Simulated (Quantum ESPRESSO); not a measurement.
## O K ELNES/XANES of K4Br2O (I4/mmm) from DFT

What does one-electron theory with a core hole give for the O K edge of K4Br2O (I4/mmm)?

Program: Quantum ESPRESSO 7.5. Level of theory: X-ray absorption near-edge structure, plane-wave PAW LDA, one-electron final states by a Lanczos continued fraction. Results are calculated unless marked as measured.

## Step 1: The starting structure

The structure is tetragonal, space group I4/mmm (No. 139). Conventional cell: a = 5.145 Å, b = 5.145 Å, c = 16.527 Å, α = 90.00°, β = 90.00°, γ = 90.00°. Br has 9 K at 3.28 to 3.64 Å nearest. K has 1 O at 2.57 Å and 5 Br at 3.28 to 3.64 Å and 4 K at 3.63 Å nearest. Nearest to K lie 2 O at 2.57 Å and 4 Br at 3.53 Å. O has 6 K at 2.57 Å nearest. Farther neighbours and most contacts between anions are not listed.

Coordinates:

```cif
data_structure
_symmetry_space_group_name_H-M 'P 1'
_symmetry_Int_Tables_number 1
_cell_length_a 9.0289
_cell_length_b 9.0289
_cell_length_c 9.0289
_cell_angle_alpha 146.892
_cell_angle_beta 146.892
_cell_angle_gamma 47.524
_cell_volume 218.74
loop_
_atom_site_label
_atom_site_type_symbol
_atom_site_fract_x
_atom_site_fract_y
_atom_site_fract_z
_atom_site_occupancy
Br1 Br 0.64610 0.64610 0.00000 1
Br2 Br 0.35390 0.35390 0.00000 1
K3 K 0.84470 0.84470 0.00000 1
K4 K 0.15530 0.15530 0.00000 1
K5 K 0.00000 0.50000 0.50000 1
K6 K 0.50000 0.00000 0.50000 1
O7 O 0.00000 0.00000 0.00000 1
```

## Step 2: Ground state of the crystal

A plain self-consistent run shows whether there is a gap, which decides the set-up of the core-hole run.

scf.in reads:

```
&control
   calculation='scf', prefix='x', pseudo_dir='../pp', outdir='tmp', tprnfor=.true.
/
&system
   ibrav=0, nat=7, ntyp=3, nbnd=34
   ecutwfc=50, ecutrho=360
   occupations='smearing', smearing='mv', degauss=0.015
/
&electrons
   conv_thr=7.0e-08, electron_maxstep=120
   mixing_beta=0.5
/
ATOMIC_SPECIES
Br 1.0 Br.lda-n-kjpaw.UPF
K 1.0 K.lda-spn-kjpaw.UPF
O3 1.0 O.lda-n-kjpaw.UPF
CELL_PARAMETERS angstrom
  -2.57250000 2.57250000 8.26350000
  2.57250000 -2.57250000 8.26350000
  2.57250000 2.57250000 -8.26350000
ATOMIC_POSITIONS crystal
Br   0.64610000 0.64610000 0.00000000
Br   0.35390000 0.35390000 0.00000000
K    0.84470000 0.84470000 0.00000000
K    0.15530000 0.15530000 0.00000000
K    0.00000000 0.50000000 0.50000000
K    0.50000000 0.00000000 0.50000000
O3   0.00000000 0.00000000 0.00000000
K_POINTS automatic
7 7 7 0 0 0
```

Br.lda-n-kjpaw.ld1.in reads:

```
&input
   title='Br', zed=35., rel=1, iswitch=3, dft='PZ',
   config='[Ar] 4s2 4p5 3d10 4d-1'
/
&inputp
   file_pseudopw='Br.lda-n-kjpaw.UPF', author='',
   lpaw=.true.,
   pseudotype=3,
   lloc=2,
   which_augfun='PSQ',
   rmatch_augfun_nc=.true.,
   nlcc=.true.,
   new_core_ps=.true.,
   rcore=1.6,
   tm=.true.,
   lgipaw_reconstruction=.true., use_paw_as_gipaw=.true.
/
5
4S  1  0  2.00  0.00  1.20  1.50  0.0
4S  1  0  0.00  6.30  1.20  1.50  0.0
4P  2  1  5.00  0.00  1.40  1.70  0.0
4P  2  1  0.00  6.30  1.40  1.70  0.0
4D  3  2 -2.00  0.50  1.70  1.70  0.0
```

K.lda-spn-kjpaw.ld1.in reads:

```
&input
   title='K', zed=19., rel=1, iswitch=3, dft='PZ',
   config='[Ar] 4s1 4p0 3d-1'
/
&inputp
   file_pseudopw='K.lda-spn-kjpaw.UPF', author='',
   lpaw=.true.,
   pseudotype=3,
   lloc=-1,
   rcloc=1.5,
   which_augfun='PSQ',
   rmatch_augfun_nc=.true.,
   nlcc=.true.,
   new_core_ps=.true.,
   rcore=1.0,
   tm=.true.,
   lgipaw_reconstruction=.true., use_paw_as_gipaw=.true.
/
6
3S  1  0  2.00  0.00  1.20  1.30  0.0
4S  2  0  1.00  0.00  1.20  1.30  0.0
3P  2  1  6.00  0.00  1.40  1.60  0.0
4P  3  1  0.00  0.00  1.40  1.60  0.0
3D  3  2  0.00  0.05  1.20  1.70  0.0
3D  3  2  0.00  1.00  1.20  1.70  0.0
```

O.lda-n-kjpaw.ld1.in reads:

```
&input
   title='O', zed=8., rel=1, iswitch=3, dft='PZ',
   config='[He] 2s2 2p4'
/
&inputp
   file_pseudopw='O.lda-n-kjpaw.UPF', author='',
   lpaw=.true.,
   pseudotype=3,
   lloc=-1,
   rcloc=1.1,
   which_augfun='PSQ',
   rmatch_augfun_nc=.true.,
   nlcc=.true.,
   new_core_ps=.true.,
   rcore=0.7,
   tm=.true.,
   lgipaw_reconstruction=.true., use_paw_as_gipaw=.true.
/
4
2S  1  0  2.00  0.00  1.00  1.30  0.0
2S  1  0  0.00  1.00  1.00  1.30  0.0
2P  2  1  4.00  0.00  0.90  1.35  0.0
2P  2  1  0.00  0.05  0.90  1.35  0.0
```

The run is started by

```console
$ OMP_NUM_THREADS=1 mpirun --oversubscribe --bind-to none -np 4 pw.x -nk 4 -in scf.in > scf.out
```

Log:

```text
     [... banner and references ...]
using ibrav=0 with symmetry is DISCOURAGED, use correct ibrav instead

     G-vector sticks info
     --------------------

     Using Slab Decomposition

     bravais-lattice index     =            0
     lattice parameter (alat)  =      17.0621  a.u.
     unit-cell volume          =    1476.1531 (a.u.)^3
     number of atoms/cell      =            7
     number of atomic types    =            3
     number of electrons       =        56.00
     number of Kohn-Sham states=           34
     kinetic-energy cutoff     =      50.0000  Ry
     charge density cutoff     =     360.0000  Ry
     scf convergence threshold =      7.0E-08
     mixing beta               =       0.5000
     number of iterations used =            8  plain     mixing
     Exchange-correlation= SLA  PZ   NOGX NOGC
                           (   1   1   0   0   0   0   0)

     celldm(1)=  17.062139  celldm(2)=   0.000000  celldm(3)=   0.000000
     celldm(4)=   0.000000  celldm(5)=   0.000000  celldm(6)=   0.000000

     crystal axes: (cart. coord. in units of alat)
               a(1) = (  -0.284919   0.284919   0.915228 )
               a(2) = (   0.284919  -0.284919   0.915228 )
               a(3) = (   0.284919   0.284919  -0.915228 )

     reciprocal axes: (cart. coord. in units 2 pi/alat)
               b(1) = ( -0.000000  1.754887  0.546312 )
               b(2) = (  1.754887 -0.000000  0.546312 )
               b(3) = (  1.754887  1.754887  0.000000 )

     PseudoPot. #1 for Br:     Pseudo is Projector augmented-wave + core cor, Zval =  7.0

     ../pp/K.lda-spn-kjpaw.UPF
     Pseudo is Projector augmented-wave + core cor, Zval =  9.0
     Shape of augmentation charge: PSQ
     Using radial grid of 1165 points,  6 beta functions with:
                l(1) =   0
                l(2) =   0
                l(3) =   1
                l(4) =   1
                l(5) =   2
                l(6) =   2
     Q(r) pseudized with 0 coefficients

     ../pp/O.lda-n-kjpaw.UPF
     Pseudo is Projector augmented-wave + core cor, Zval =  6.0
     Shape of augmentation charge: PSQ
     Using radial grid of 1095 points,  4 beta functions with:
                l(1) =   0
                l(2) =   0
                l(3) =   1
                l(4) =   1
     Q(r) pseudized with 0 coefficients

     atomic species   valence    mass     pseudopotential
     Br                7.00     1.00000     Br( 1.00)
     K                 9.00     1.00000     K ( 1.00)
     O3                6.00     1.00000     O ( 1.00)

     16 Sym. Ops., with inversion, found

   Cartesian axes

     site n.     atom                  positions (alat units)
         1        Br     tau(   1) = (   0.0000000   0.0000000   1.1826580  )
         2        Br     tau(   2) = (  -0.0000000  -0.0000000   0.6477986  )
         3        K      tau(   3) = (   0.0000000   0.0000000   1.5461867  )
         4        K      tau(   4) = (   0.0000000   0.0000000   0.2842699  )
         5        K      tau(   5) = (   0.2849186   0.0000000   0.0000000  )
         6        K      tau(   6) = (   0.0000000   0.2849186   0.0000000  )
         7        O3     tau(   7) = (   0.0000000   0.0000000   0.0000000  )

     number of k points=    40  Marzari-Vanderbilt smearing, width (Ry)=  0.0150
                       cart. coord. in units 2pi/alat
        k(    1) = (   0.0000000   0.0000000   0.0000000), wk =   0.0058309
        k(    2) = (   0.2506982   0.2506982   0.0000000), wk =   0.0233236
        k(    3) = (   0.5013964   0.5013964   0.0000000), wk =   0.0233236
        k(    4) = (   0.7520945   0.7520945   0.0000000), wk =   0.0233236
        k(    5) = (   0.2506982  -0.0000000   0.0780445), wk =   0.0466472
[...]
k(   38) = (   0.2506982   1.2534909  -0.0000000), wk =   0.0466472
        k(   39) = (  -0.0000000  -0.0000000   0.4682673), wk =   0.0116618
[...]
iteration #  2     ecut=    50.00 Ry     beta= 0.50
     Davidson diagonalization with overlap
     ethr =  2.89E-03,  avg # of iterations =  5.5

     total energy              =    -875.24808505 Ry
     estimated scf accuracy    <       4.65879671 Ry

     iteration #  3     ecut=    50.00 Ry     beta= 0.50
     Davidson diagonalization with overlap
     ethr =  2.89E-03,  avg # of iterations =  5.0

     total energy              =    -876.24457299 Ry
     estimated scf accuracy    <       0.26907307 Ry

     iteration #  4     ecut=    50.00 Ry     beta= 0.50
     Davidson diagonalization with overlap
     ethr =  4.80E-04,  avg # of iterations =  2.1

     total energy              =    -876.16097352 Ry
     estimated scf accuracy    <       0.15561788 Ry

     iteration #  5     ecut=    50.00 Ry     beta= 0.50
     Davidson diagonalization with overlap
     ethr =  2.78E-04,  avg # of iterations =  4.7
     Minimization algorithm failed to find Fermi energy: reverting to bisection
     Possible cause: smearing is larger than the electronic band-gap.

     total energy              =    -876.19975129 Ry
     estimated scf accuracy    <       0.03067428 Ry

[...]
WARNING: integrated charge=    56.00343908, expected=    56.00000000

[...]
WARNING: integrated charge=    56.00129778, expected=    56.00000000

[...]
WARNING: integrated charge=    56.00124680, expected=    56.00000000

[...]
WARNING: integrated charge=    56.00058415, expected=    56.00000000

[...]
WARNING: integrated charge=    56.00047008, expected=    56.00000000

     total energy              =    -876.20221987 Ry
[...]
iteration # 11     ecut=    50.00 Ry     beta= 0.50
     Davidson diagonalization with overlap
     ethr =  7.21E-09,  avg # of iterations =  5.0

     WARNING: integrated charge=    56.00050163, expected=    56.00000000

     total energy              =    -876.20220701 Ry
     estimated scf accuracy    <       0.00000123 Ry

     iteration # 12     ecut=    50.00 Ry     beta= 0.50
     Davidson diagonalization with overlap
     ethr =  2.19E-09,  avg # of iterations =  5.0

     WARNING: integrated charge=    56.00046218, expected=    56.00000000

     total energy              =    -876.20221447 Ry
     estimated scf accuracy    <       0.00000022 Ry

     iteration # 13     ecut=    50.00 Ry     beta= 0.50
     Davidson diagonalization with overlap
     ethr =  3.88E-10,  avg # of iterations =  4.9

     End of self-consistent calculation

          k = 0.0000 0.0000 0.0000 (  8819 PWs)   bands (ev):

   -26.2614 -26.2564 -25.4457 -25.3691 -11.4137 -11.4031 -10.8576 -10.0398
   -10.0398 -10.0369 -10.0369  -9.8627  -9.3781  -9.3420  -9.3420  -9.2557
    -9.2303  -8.8882  -8.8882   0.0427   0.4978   0.4978   0.6511   0.6576
     0.6576   3.4313   3.9074   3.9074   4.7304   6.9234   6.9415   7.3068
     7.4605   8.1777

     [... bands of 39 further k-points ...]

     the Fermi energy is     4.5375 ev

     WARNING: integrated charge=    56.00045014, expected=    56.00000000

!    total energy              =    -876.20221164 Ry
     total all-electron energy =    -15367.791845 Ry
     estimated scf accuracy    <       0.00000001 Ry
     smearing contrib. (-TS)   =       0.00000477 Ry
     internal energy E=F+TS    =    -876.20221640 Ry

     The total energy is F=E-TS. E is the sum of the following terms:
     one-electron contribution =    -143.49994481 Ry
     hartree contribution      =      93.44994867 Ry
     xc contribution           =     -69.35385343 Ry
     ewald contribution        =    -200.32438584 Ry
     one-center paw contrib.   =    -556.47398099 Ry

     convergence has been achieved in  13 iterations

     Forces acting on atoms (cartesian axes, Ry/au):

     atom    1 type  1   force =     0.00000000    0.00000000   -0.00412765
     atom    2 type  1   force =    -0.00000000   -0.00000000    0.00412765
     atom    3 type  2   force =     0.00000000    0.00000000    0.00577308
     atom    4 type  2   force =    -0.00000000   -0.00000000   -0.00577308
     atom    5 type  2   force =    -0.00000000   -0.00000000   -0.00000000
     atom    6 type  2   force =     0.00000000    0.00000000    0.00000000
     atom    7 type  3   force =     0.00000000    0.00000000    0.00000000

     Total force =     0.010037     Total SCF correction =     0.000198

     XML data file, charge density, pseudopotentials, collected wavefunctions

=------------------------------------------------------------------------------=
   JOB DONE.
=------------------------------------------------------------------------------=
```

It took 3.1 min on 4 MPI ranks of Intel Xeon Platinum 8488C (Sapphire Rapids), shared host; peak memory 0.39 GiB.

Absorbing atoms carry a label of their own (element plus a letter or digit), as the spectrum program needs them as separate species.

The mesh shows a gap of 0.82 eV, so the hole is first treated in a charged cell, without the excited electron.

## Step 3: Spectrum without a core hole, 

Without a hole the spectrum is the empty density of states of the right symmetry on the absorber, weighted by matrix elements. It needs only the small cell and serves as the baseline.

xspectra.in reads:

```
&input_xspectra
   calculation='xanes_dipole', edge='K'
   prefix='x', outdir='tmp', xiabs=3, xe0=4.3189
   xonly_plot=.false., x_save_file='xanes.sav'
   xniter=3000, xcheck_conv=20, xerror=0.005
   xcoordcrys=.false., xepsilon(1)=1, xepsilon(2)=0, xepsilon(3)=0
/
&plot
   xnepoint=413, xemin=-10, xemax=45, terminator=.true., cut_occ_states=.true.
   xgamma=0.4
/
&pseudos
   filecore='../O.wfc'
/
&cut_occ
   cut_desmooth=0.1, cut_stepl=0.05, cut_stepu=0.05, cut_ierror=1e-5
/
6 6 6 0 0 0
```

The run is started by

```console
$ OMP_NUM_THREADS=1 mpirun --oversubscribe --bind-to none -np 4 xspectra.x -nk 4 -in xspectra.in > xspectra.out
```

Log:

```text
     [... banner and references ...]
Reading input_file

     calculation: xanes_dipole

     xepsilon  [cartesian coordinates]:   1.000000   0.000000   0.000000

     xonly_plot: FALSE
        => complete calculation: Lanczos + spectrum plot

     filecore (core-wavefunction file): ../O.wfc

     main plot parameters:
        cut_occ_states: TRUE
        gamma_mode:  constant
        -> using xgamma [eV]:  0.40
        xemin [eV]: -10.00
        xemax [eV]:  45.00
        xnepoint:  413
        xe0 [eV]:   4.318900 (energy zero read in input file)

[...]
|-------------------------------------------------------------
 okvan= T
        |   Norm of the initial Lanczos vector: 0.11467289E+00
[...]
!   => CONVERGED at iter    400 with error=  0.00356594
        |-------------------------------------------------------------
     [... 43 further k-points ...]
        ! k-point #    46:  ( 1.1699,  1.1699,  0.1821),  0.0093,   1
        |-------------------------------------------------------------
 okvan= T
        |   Norm of the initial Lanczos vector: 0.11467706E+00
[...]
|   Estimated error at iter    460:   0.00524197
        |   Estimated error at iter    480:   0.00941801
```

It took 12 min on 4 MPI ranks; peak memory 0.05 GiB.

The run was cut off at its time limit.

The time allowed ran out, so this step gives no result.

## Step 4: Reference energy of the supercell

The photon energy needs a difference of total energies, so the cell and mesh of the coming hole run are first run without a hole.

scf.in reads:

```
&control
   calculation='scf', prefix='x', pseudo_dir='../pp', outdir='tmp', tprnfor=.true.
/
&system
   ibrav=0, nat=14, ntyp=3, nbnd=60
   ecutwfc=50, ecutrho=360
   occupations='fixed'
/
&electrons
   conv_thr=1.4e-07, electron_maxstep=120
   mixing_beta=0.5
/
ATOMIC_SPECIES
Br 1.0 Br.lda-n-kjpaw.UPF
K 1.0 K.lda-spn-kjpaw.UPF
O 1.0 O.lda-n-kjpaw.UPF
CELL_PARAMETERS angstrom
  5.14500000 -5.14500000 0.00000000
  5.14500000 5.14500000 0.00000000
  -2.57250000 2.57250000 8.26350000
ATOMIC_POSITIONS crystal
Br   0.64610000 0.00000000 0.29220000
Br   0.14610000 0.50000000 0.29220000
Br   0.35390000 0.00000000 0.70780000
Br   0.85390000 0.50000000 0.70780000
K    0.84470000 0.00000000 0.68940000
K    0.34470000 0.50000000 0.68940000
K    0.15530000 0.00000000 0.31060000
K    0.65530000 0.50000000 0.31060000
K    0.25000000 0.25000000 0.00000000
K    0.75000000 0.75000000 0.00000000
K    0.75000000 0.25000000 0.00000000
K    0.25000000 0.75000000 0.00000000
O    0.00000000 0.00000000 0.00000000
O    0.50000000 0.50000000 0.00000000
K_POINTS automatic
3 3 3 0 0 0
```

The run is started by

```console
$ OMP_NUM_THREADS=1 mpirun --oversubscribe --bind-to none -np 4 pw.x -nk 4 -in scf.in > scf.out
```

Log:

```text
     [... banner and references ...]
[banner, memory and clock lines left out]
Found identity + ( -0.5000  0.5000  0.0000) symmetry
     This is a supercell, fractional translations are disabled
     using ibrav=0 with symmetry is DISCOURAGED, use correct ibrav instead

     G-vector sticks info

     bravais-lattice index     =            0
     lattice parameter (alat)  =      13.7499  a.u.
     unit-cell volume          =    2952.3061 (a.u.)^3
     number of atoms/cell      =           14
[...]
Forces acting on atoms (cartesian axes, Ry/au):

     atom    1 type  1   force =     0.00000000    0.00000000   -0.00406985
     atom    2 type  1   force =     0.00000000    0.00000000   -0.00407006
     atom    3 type  1   force =     0.00000000    0.00000000    0.00406985
[...]
atom   13 type  3   force =     0.00000000    0.00000000    0.00000000
     atom   14 type  3   force =     0.00000000    0.00000000    0.00000000

     Total force =     0.013733     Total SCF correction =     0.000187

     XML data file, charge density, pseudopotentials, collected wavefunctions
[key lines of the parts left out:]
!    total energy              =   -1752.40465166 Ry
convergence has been achieved in  13 iterations
```

Elapsed: 76 s, on 4 MPI ranks; peak memory 0.57 GiB.

Reference energy: -418178.923 eV with the cores included.

(Part 1 of 4 ends here.)

[Banner, clock and machine lines of the logs are left out without a mark of their own.]

[Logs are printed without paths, hosts, clocks, repeated set-up lines and the standing remarks that a program may print on its own settings, such as how far it seeks lower states.]

[Hosts, paths, dates, database ids (printed as entryN), source tags and the programs' standing remarks are cut or masked in the printed files.]

[Lists of maxima count a maximum above −3 eV only where it reaches 4 % of the highest in the window and stands out from its surroundings by 2 % of it (1.5 % where it reaches 55 %); shoulders and weaker maxima are passed over, and of the rest the first, up to two pre-edge ones and the few strongest are named.]
